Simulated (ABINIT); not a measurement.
# BN (Qingsongite): G0W0 with ABINIT, start to end, part 2 of 3

Aim: the G0W0 gap of BN (Qingsongite) on LDA, step by step.

ABINIT 10.8.3; LDA and many-body steps on it, plane waves. Known limits of the many-body steps: not at the basis limit; coarse k mesh.

So far. Step 2 (Ground state): The gap is indirect, with the least direct gap 4.33 eV higher.

## Step 3: Bands along the symmetry lines

Level of this step: DFT, LDA, plane waves, norm-conserving pseudopotentials (ABINIT).

Levels along a band path, at the cheap level, show where the edges lie and whether the meshes to come will hold them.

run.abi reads:

```
acell 3*1.0 Angstrom
rprim 
  -0.000000000000 1.807500000000 1.807500000000
  1.807500000000 0.000000000000 1.807500000000
  1.807500000000 1.807500000000 -0.000000000000
ntypat 2
znucl 5 7
natom 2
typat 1 2
xred 
  0.000000000000 0.000000000000 0.000000000000
  0.250000000000 0.250000000000 0.250000000000
pp_dirpath "pseudos"
pseudos "B.upf, N.upf"
ecut 36
iscf -2
irdden 1
kptopt 0
nkpt 50
kpt 
  0.00000000 0.00000000 0.00000000
  -0.06250000 -0.06250000 0.00000000
  -0.12500000 -0.12500000 0.00000000
  -0.18750000 -0.18750000 0.00000000
  -0.25000000 -0.25000000 0.00000000
  -0.31250000 -0.31250000 0.00000000
  -0.37500000 -0.37500000 0.00000000
  -0.43750000 -0.43750000 0.00000000
  -0.50000000 -0.50000000 0.00000000
  -0.48437500 -0.48437500 0.03125000
  -0.46875000 -0.46875000 0.06250000
  -0.45312500 -0.45312500 0.09375000
  -0.43750000 -0.43750000 0.12500000
  -0.42187500 -0.42187500 0.15625000
  -0.40625000 -0.40625000 0.18750000
  -0.39062500 -0.39062500 0.21875000
  -0.37500000 -0.37500000 0.25000000
  -0.37500000 0.00000000 0.37500000
  -0.32812500 0.00000000 0.32812500
  -0.28125000 0.00000000 0.28125000
  -0.23437500 0.00000000 0.23437500
  -0.18750000 0.00000000 0.18750000
  -0.14062500 0.00000000 0.14062500
  -0.09375000 0.00000000 0.09375000
  -0.04687500 0.00000000 0.04687500
  0.00000000 0.00000000 0.00000000
  0.00000000 0.00000000 0.06250000
  0.00000000 0.00000000 0.12500000
  0.00000000 0.00000000 0.18750000
  0.00000000 0.00000000 0.25000000
  0.00000000 0.00000000 0.31250000
  0.00000000 0.00000000 0.37500000
  0.00000000 0.00000000 0.43750000
  -0.00000000 -0.00000000 0.50000000
  -0.06250000 -0.03125000 0.46875000
  -0.12500000 -0.06250000 0.43750000
  -0.18750000 -0.09375000 0.40625000
  -0.25000000 -0.12500000 0.37500000
  -0.31250000 -0.15625000 0.34375000
  -0.37500000 -0.18750000 0.31250000
  -0.43750000 -0.21875000 0.28125000
  -0.50000000 -0.25000000 0.25000000
  -0.50000000 -0.28125000 0.21875000
  -0.50000000 -0.31250000 0.18750000
  -0.50000000 -0.34375000 0.15625000
  -0.50000000 -0.37500000 0.12500000
  -0.50000000 -0.40625000 0.09375000
  -0.50000000 -0.43750000 0.06250000
  -0.50000000 -0.46875000 0.03125000
  -0.50000000 -0.50000000 0.00000000
istwfk *1
nband 11
nbdbuf 2
tolwfr 1e-08
nstep 40
prtwf 0
prtvol 0
indata_prefix "in"
outdata_prefix "out"
tmpdata_prefix "tmp"
```

Command:

```bash
OMP_NUM_THREADS=1 mpirun -n 4 abinit run.abi > log
```

Numbers of over 12 decimals in the logs are rounded to 6 here.

The program printed:

```text
.Version 10.8.3 of ABINIT. v10.8.2 released Aug 2026.

 Symmetries : space group F-4 3 m (#216); Bravais cF (face-center cubic)
[... echo of the input left out ...]
== DATASET  1 ==================================================================
-   mpi_nproc: 4, omp_nthreads: 1 (-1 if OMP is not activated)

--- !DatasetInfo
iteration_state: {dtset: 1, }
dimensions: {natom: 2, nkpt: 50, mband: 11, nsppol: 1, nspinor: 1, nspden: 1, mpw: 869, }
cutoff_energies: {ecut:  36.0, pawecutdg:  -1.0, }
electrons: {nelect:   8.00000000E+00, charge:   0.00000000E+00, occopt:   1.00000000E+00, tsmear:   1.00000000E-02, }

 Real(R)+Recip(G) space primitive vectors, cartesian coordinates (Bohr,Bohr^-1):
 R(1)=  0.0000000  3.4156800  3.4156800  G(1)= -0.1463837  0.1463837  0.1463837
 R(2)=  3.4156800  0.0000000  3.4156800  G(2)=  0.1463837 -0.1463837  0.1463837
 R(3)=  3.4156800  3.4156800  0.0000000  G(3)=  0.1463837  0.1463837 -0.1463837
 Unit cell volume ucvol=  7.9700586E+01 bohr^3
 Angles (23,13,12)=  6.00000000E+01  6.00000000E+01  6.00000000E+01 degrees

 getcut: wavevector=  0.0000  0.0000  0.0000  ngfft=  30  30  30
         ecut(hartree)=     36.000   => boxcut(ratio)=   2.30194

 getcut : COMMENT -
  Note that boxcut > 2.2 ; recall that boxcut=Gcut(box)/Gcut(sphere) = 2
  is sufficient for exact treatment of convolution.
  Such a large boxcut is a waste : you could raise ecut
  e.g. ecut=   47.690509 Hartrees makes boxcut=2

--- Pseudopotential description ------------------------------------------------
- B Generated using ONCVPSP code by D. R. Hamann
-  5.00000   3.00000  180309                  znucl, zion, pspdat
12 -1012 1 -1 1498                            pspcod,pspxc,lmax,lloc,mmax
     nproj     2     2
  pspatm : epsatm=    3.19369156
         --- l  ekb(1:nproj) -->
             0    8.437831    1.245441
             1   -3.670611   -0.766497
 pspatm: atomic psp has been read  and splines computed

- N Generated using ONCVPSP code by D. R. Hamann
-  7.00000   5.00000  180309                  znucl, zion, pspdat
12 -1012 1 -1 1058                            pspcod,pspxc,lmax,lloc,mmax
     nproj     2     2
  pspatm : epsatm=    5.30777321
         --- l  ekb(1:nproj) -->
             0    7.408032    0.617798
[...]
pspatm: atomic psp has been read  and splines computed

--------------------------------------------------------------------------------

================================================================================
 prteigrs : about to open file out_EIG
 Non-SCF case, kpt    1 (  0.00000  0.00000  0.00000), residuals and eigenvalues=
  3.45E-09  1.57E-09  3.38E-09  4.72E-09  1.44E-09  2.62E-09  5.34E-09  7.21E-09
[...]
-4.4300E-01  2.9421E-01  2.9421E-01  2.9421E-01  6.1568E-01  6.1568E-01
  6.1568E-01  6.7793E-01  1.1937E+00  1.3299E+00  1.3303E+00
[...]
2.23E-09  5.37E-10  7.67E-10  4.38E-09  4.19E-09  3.48E-09  5.05E-09  6.50E-09
[...]
-4.2437E-01  2.4954E-01  2.5311E-01  2.5311E-01  5.9149E-01  6.7162E-01
  6.7162E-01  7.1887E-01  1.0590E+00  1.2391E+00  1.3585E+00
[...]
Non-SCF case, kpt   49 ( -0.50000 -0.46875  0.03125), residuals and eigenvalues=
[...]
-2.3425E-01 -3.1224E-02  1.1029E-01  1.1091E-01  4.6209E-01  6.3842E-01
  9.4057E-01  9.4370E-01  1.0445E+00  1.2817E+00  1.5206E+00
 Non-SCF case, kpt   50 ( -0.50000 -0.50000  0.00000), residuals and eigenvalues=
[...]
-2.3467E-01 -3.2205E-02  1.1301E-01  1.1301E-01  4.5664E-01  6.3432E-01
  9.4437E-01  9.4437E-01  1.0467E+00  1.2848E+00  1.5303E+00

--- !ResultsGS
iteration_state: {dtset: 1, }
comment   : Summary of ground state results
lattice_vectors:
- [ -0.0000000,   3.4156800,   3.4156800, ]
- [  3.4156800,   0.0000000,   3.4156800, ]
- [  3.4156800,   3.4156800,  -0.0000000, ]
lattice_lengths: [   4.83050,    4.83050,    4.83050, ]
lattice_angles: [ 60.000,  60.000,  60.000, ] # degrees, (23, 13, 12)
lattice_volume:   7.9700586E+01
convergence: {deltae:  0.000E+00, res2:  0.000E+00, residm:  9.986E-09, diffor:  0.000E+00, }
etotal    :  -1.34252798E+01
entropy   :   0.00000000E+00
fermie    :   2.94210603E-01
cartesian_stress_tensor: null
pressure_GPa: null
xred      :
- [  0.0000E+00,   0.0000E+00,   0.0000E+00,  B]
- [  2.5000E-01,   2.5000E-01,   2.5000E-01,  N]
cartesian_forces: null
force_length_stats: {min: null, max: null, mean: null, }

 Integrated electronic density in atomic spheres:
 ------------------------------------------------
 Atom  Sphere_radius  Integrated_density
[...]
================================================================================

 ----iterations are completed or convergence reached----

 Mean square residual over all n,k,spin=   41.460E-10; max=  99.855E-10
 reduced coordinates (array xred) for    2 atoms
[...]
cartesian coordinates (angstrom) at end:
    1      0.000000     0.000000     0.000000
    2      0.903750     0.903750     0.903750
 length scales=  1.889726125908  1.889726125908  1.889726125908 bohr
              =  1.000000000000  1.000000000000  1.000000000000 angstroms
 prteigrs : about to open file out_EIG
 Eigenvalues (hartree) for nkpt=  50  k points:
 kpt#   1, nband= 11, wtk=  1.00000, kpt=  0.0000  0.0000  0.0000 (reduced coord)
[...]
kpt#   2, nband= 11, wtk=  1.00000, kpt= -0.0625 -0.0625  0.0000 (reduced coord)
[...]
kpt#   3, nband= 11, wtk=  1.00000, kpt= -0.1250 -0.1250  0.0000 (reduced coord)
[...]
kpt#  49, nband= 11, wtk=  1.00000, kpt= -0.5000 -0.4687  0.0313 (reduced coord)
  -0.23425   -0.03122    0.11029    0.11091    0.46209    0.63842    0.94057    0.94370
   1.04447    1.28171    1.52061
 kpt#  50, nband= 11, wtk=  1.00000, kpt= -0.5000 -0.5000  0.0000 (reduced coord)
  -0.23467   -0.03220    0.11301    0.11301    0.45664    0.63432    0.94437    0.94437
   1.04666    1.28481    1.53025

== END DATASET(S) ==============================================================
================================================================================

 -outvars: echo values of variables after computation  --------
            nband          11
             nkpt          50
          spgroup         216
 [... the other variables as echoed above ...]

 Calculation completed.
```

The job ended after 3.1 s (4 MPI ranks of Arm Neoverse V2, shared host; peak memory 0.23 GiB).

This step gave:

```
gap                        : 4.420 eV
k of the valence top       : 0, 0, 0
k of the conduction bottom : -0.5, -0.5, 0
least direct gap           : 8.748 eV
```

The gap is 4.420 eV, as in the run before at this level.

Electronic bands along the path, in eV, zero at the top of the highest filled band; v1 is the highest filled band, c1 the lowest empty one:

```tsv
point	v4	v3	v2	v1	c1	c2	c3	c4
Γ	-20.06	0.00	0.00	0.00	8.75	8.75	8.75	10.44
halfway	-18.09	-3.90	-3.03	-3.03	6.75	11.56	13.32	13.32
X	-14.39	-8.88	-4.93	-4.93	4.42	9.25	17.69	17.69
halfway	-14.31	-8.67	-6.00	-4.72	5.37	10.19	17.12	17.35
U	-14.29	-8.07	-7.73	-4.10	6.87	12.84	15.66	16.53
jump to K	-14.29	-8.07	-7.73	-4.10	6.87	12.84	15.66	16.53
halfway	-17.86	-5.70	-3.92	-1.13	10.62	10.63	11.11	13.51
Γ	-20.06	0.00	0.00	0.00	8.75	8.75	8.75	10.44
halfway	-18.57	-5.45	-1.13	-1.13	9.68	10.26	10.26	13.47
L	-15.77	-10.71	-1.95	-1.95	10.27	10.64	10.64	15.01
halfway	-15.06	-9.71	-4.81	-3.47	9.49	11.18	14.31	15.62
W	-14.06	-7.51	-7.02	-6.56	9.48	13.27	14.36	14.68
halfway	-14.23	-8.46	-5.81	-5.73	6.47	10.90	16.08	17.24
X	-14.39	-8.88	-4.93	-4.93	4.42	9.25	17.69	17.69
```

The electronic bands as a text plot (rows in eV, shown from -8.0 to 10.4 only):

```
   10.0 |  ++     +    +      ++ ++++      +++++++++++        ++
    9.3 | +        ++++     ++     +++  ++++          ++++++    +
    8.5 |++                          +++                    +
    7.7 |  +++             +
    7.0 |     ++          +
    6.2 |       ++       +                                   +
    5.4 |         +    ++                                     +
    4.7 |          ++++                                        ++
    3.9 |
    3.1 |
    2.4 |
    1.6 |
    0.8 |
    0.1 |**                        ******
   -0.7 | *                      **  *  ****
   -1.5 |  **                 ***  **    ** ****
   -2.2 |    *                   ****           *****
   -3.0 |     **            **                      **
   -3.8 |     ****        **    ***        *         **
   -4.5 |         *** ****                            **
   -5.3 |       **   **       **            *           *     ***
   -6.1 |              **   **  *                      * *  **
   -6.8 |         *           **                        ****
   -7.6 |                ***                 **          ****
         Γ           X  U|K            Γ         L        W     X
```

## Step 4: Empty states on the mesh, 6×6×6 mesh, 31 bands

The sums over transitions need many empty states on a uniform mesh; this step solves for them.

run.abi reads:

```
acell 3*1.0 Angstrom
rprim 
  -0.000000000000 1.807500000000 1.807500000000
  1.807500000000 0.000000000000 1.807500000000
  1.807500000000 1.807500000000 -0.000000000000
ntypat 2
znucl 5 7
natom 2
typat 1 2
xred 
  0.000000000000 0.000000000000 0.000000000000
  0.250000000000 0.250000000000 0.250000000000
pp_dirpath "pseudos"
pseudos "B.upf, N.upf"
ecut 36
ngkpt 6 6 6
nshiftk 1
shiftk 0 0 0
kptopt 1
chksymbreak 0
irdden 1
istwfk *1
nband 31
prtvol 0
optdriver 6
gwr_task "HDIAGO"
paral_kgb 0
occopt 1
indata_prefix "in"
outdata_prefix "out"
tmpdata_prefix "tmp"
```

The program printed:

```text
[banner, memory and clock lines left out]
.Version 10.8.3 of ABINIT. v10.8.2 released Aug 2026.

 Symmetries : space group F-4 3 m (#216); Bravais cF (face-center cubic)
[... echo of the input left out ...]
== DATASET  1 ==================================================================
-   mpi_nproc: 4, omp_nthreads: 1 (-1 if OMP is not activated)

--- !DatasetInfo
iteration_state: {dtset: 1, }
dimensions: {natom: 2, nkpt: 16, mband: 31, nsppol: 1, nspinor: 1, nspden: 1, mpw: 869, }
cutoff_energies: {ecut:  36.0, pawecutdg:  -1.0, }
electrons: {nelect:   8.00000000E+00, charge:   0.00000000E+00, occopt:   1.00000000E+00, tsmear:   1.00000000E-02, }

.Using double precision arithmetic; gwpc =  8

- Reading GS density from: in_DEN

--- Pseudopotential description ------------------------------------------------
- B Generated using ONCVPSP code by D. R. Hamann
-  5.00000   3.00000  180309                  znucl, zion, pspdat
12 -1012 1 -1 1498                            pspcod,pspxc,lmax,lloc,mmax
     nproj     2     2
  pspatm : epsatm=    3.19369156
         --- l  ekb(1:nproj) -->
             0    8.437831    1.245441
             1   -3.670611   -0.766497
 pspatm: atomic psp has been read  and splines computed

- N Generated using ONCVPSP code by D. R. Hamann
-  7.00000   5.00000  180309                  znucl, zion, pspdat
12 -1012 1 -1 1058                            pspcod,pspxc,lmax,lloc,mmax
     nproj     2     2
  pspatm : epsatm=    5.30777321
         --- l  ekb(1:nproj) -->
             0    7.408032    0.617798
             1   -4.361519   -1.032581
 pspatm: atomic psp has been read  and splines computed

   6.80117181E+01                                ecore*ucvol(ha*bohr**3)

 Total charge density [el/Bohr^3]
)     Maximum=    5.6568E-01  at reduced coord.    0.2000    0.2000    0.4000
)     Minimum=    7.7961E-03  at reduced coord.    0.0000    0.0000    0.0000
   Integrated=    8.0000E+00

 === KS gaps after direct diagonalization ===
 Indirect band gap semiconductor
 Fundamental gap:     4.420 (eV)
   VBM:     8.006 (eV) at k: [ 0.0000E+00,  0.0000E+00,  0.0000E+00]
   CBM:    12.426 (eV) at k: [ 5.0000E-01,  5.0000E-01,  0.0000E+00]
 Direct gap:         8.748 (eV) at k: [ 0.0000E+00,  0.0000E+00,  0.0000E+00]

== END DATASET(S) ==============================================================

 -outvars: echo values of variables after computation  --------
           etotal      0.0000000000E+00
            nband          31
             nkpt          16
          spgroup         216
 [... the other variables as echoed above ...]

 Calculation completed.
```

Run time: 4.7 s. Hardware: 4 MPI ranks; peak memory 0.36 GiB; 18 s of CPU time.

This step gave:

* gap: 4.420 eV
* k of the valence top: 0, 0, 0
* k of the conduction bottom: 0.5, 0.5, 0
* least direct gap: 8.748 eV
* k points computed: 16
* lowest point of the top converged band, above the valence top: 62.7143 eV

On this mesh the gap is 4.420 eV.

## Step 5: Screening, 6×6×6 mesh, 23 bands, screening to 108.8 eV

The RPA dielectric matrix is built and inverted for each q.

This step: RPA screening on LDA, plane waves, norm-conserving pseudopotentials.

run.abi: that of step 4 with these lines changed.

```diff
@@ -20,10 +20,11 @@
 chksymbreak 0
-irdden 1
 istwfk *1
-nband 31
-prtvol 0
-optdriver 6
-gwr_task "HDIAGO"
-paral_kgb 0
 occopt 1
+irdwfk 1
+optdriver 3
+nband 23
+ecuteps 4
+inclvkb 2
+awtr 1
+symchi 1
 indata_prefix "in"
```

The program printed:

```text
.Version 10.8.3 of ABINIT. v10.8.2 released Aug 2026.

 Symmetries : space group F-4 3 m (#216); Bravais cF (face-center cubic)
[... echo of the input left out ...]
== DATASET  1 ==================================================================
-   mpi_nproc: 4, omp_nthreads: 1 (-1 if OMP is not activated)

--- !DatasetInfo
iteration_state: {dtset: 1, }
dimensions: {natom: 2, nkpt: 16, mband: 23, nsppol: 1, nspinor: 1, nspden: 1, mpw: 869, }
cutoff_energies: {ecut:  36.0, pawecutdg:  -1.0, }
electrons: {nelect:   8.00000000E+00, charge:   0.00000000E+00, occopt:   1.00000000E+00, tsmear:   1.00000000E-02, }

 SCREENING: Calculation of the susceptibility and dielectric matrices

 Based on a program developped by R.W. Godby, V. Olevano, G. Onida, and L. Reining.
 Incorporated in ABINIT by V. Olevano, G.-M. Rignanese, and M. Torrent.
.Using double precision arithmetic ; gwpc =  8

[... cell and pseudopotentials left out ...]
--------------------------------------------------------------------------------

 ==== K-mesh for the wavefunctions ====
 Number of points in the irreducible wedge :    16
[... list of points left out ...]
 Together with 24 symmetry operations and time-reversal symmetry
 yields   216 points in the full Brillouin Zone.

 ==== Q-mesh for the screening function ====
 Number of points in the irreducible wedge :    16
[... list of points left out ...]
 Together with 24 symmetry operations and time-reversal symmetry
 yields   216 points in the full Brillouin Zone.

 setmesh: FFT mesh size selected  =    18x   18x   18
          total number of points  =         5832

 vcoul_init : cutoff-mode = AUXILIARY_FUNCTION
 q-points for optical limit:   1
     1)      0.000010    0.000020    0.000030

- screening: taking advantage of time-reversal symmetry
- Maximum band index for partially occupied states nbvw = 4
- Remaining bands to be divided among processors   nbcw = 19
- Number of bands treated by each node ~4

 Number of electrons calculated from density =    8.0000; Expected =    8.0000
 average of density, n =  0.100376
 r_s =    1.3348
 omega_plasma =   30.5612 [eV]

 calculating chi0 at frequencies [eV] :
  1    0.000000E+00    0.000000E+00
  2    0.000000E+00    3.056116E+01

--------------------------------------------------------------------------------
  q-point number  1        q = ( 0.000000, 0.000000, 0.000000) [r.l.u.]
--------------------------------------------------------------------------------
[... chi0 elements left out ...]
 For q-point:  0.000010 0.000020 0.000030
  dielectric constant =   4.5388
  dielectric constant without local fields =   4.7826

  Average fulfillment of the sum rule on Im[epsilon] for q-point    1 :     53.51  [%]
[... wings left out ...]
  q-point number  2        q = ( 0.166667, 0.000000, 0.000000) [r.l.u.]
--------------------------------------------------------------------------------
[... chi0 elements left out ...]
  Average fulfillment of the sum rule on Im[epsilon] for q-point    2 :     85.81  [%]

 [... 14 further q-points ...]
```

Elapsed: 4.2 s, on 4 MPI ranks; peak memory 0.31 GiB; 16 s of CPU time.

Numbers from this step:

- ε∞ with local fields, on this mesh, along the program's q direction: 4.539
- the same without local fields: 4.783
- plasma frequency: 30.56 eV
- plane waves in the screening matrix: 27

Local fields lower ε∞ by 5 %. On a Γ-centred mesh this coarse the value itself is usually too large, while a short band sum pulls it down.

(Continued in part 3 of 3.)

[Paths, hosts, dates, memory and timing lines, banners, echoed tables and standing remarks are left out of the program output.]

[Logs are printed without paths, hosts, clocks, repeated set-up lines and the standing remarks that a program may print on its own settings, such as how far it seeks lower states.]

[Runs of the session that timed out or met a known fault of the program may be left out.]

[Hosts, paths, dates, database ids (printed as entryN), source tags and the programs' standing remarks are cut or masked in the printed files.]

[G0W0 gaps are taken among the corrected bands and points alone; a level outside them can change the order at an edge.]

[Where the unnamed code stands beside ABINIT at settings called matched, ABINIT's density can come from a denser mesh and the files from another edition; pairs whose starting gaps differed by over 0.03 eV were left out, so agreement reads better than it is.]
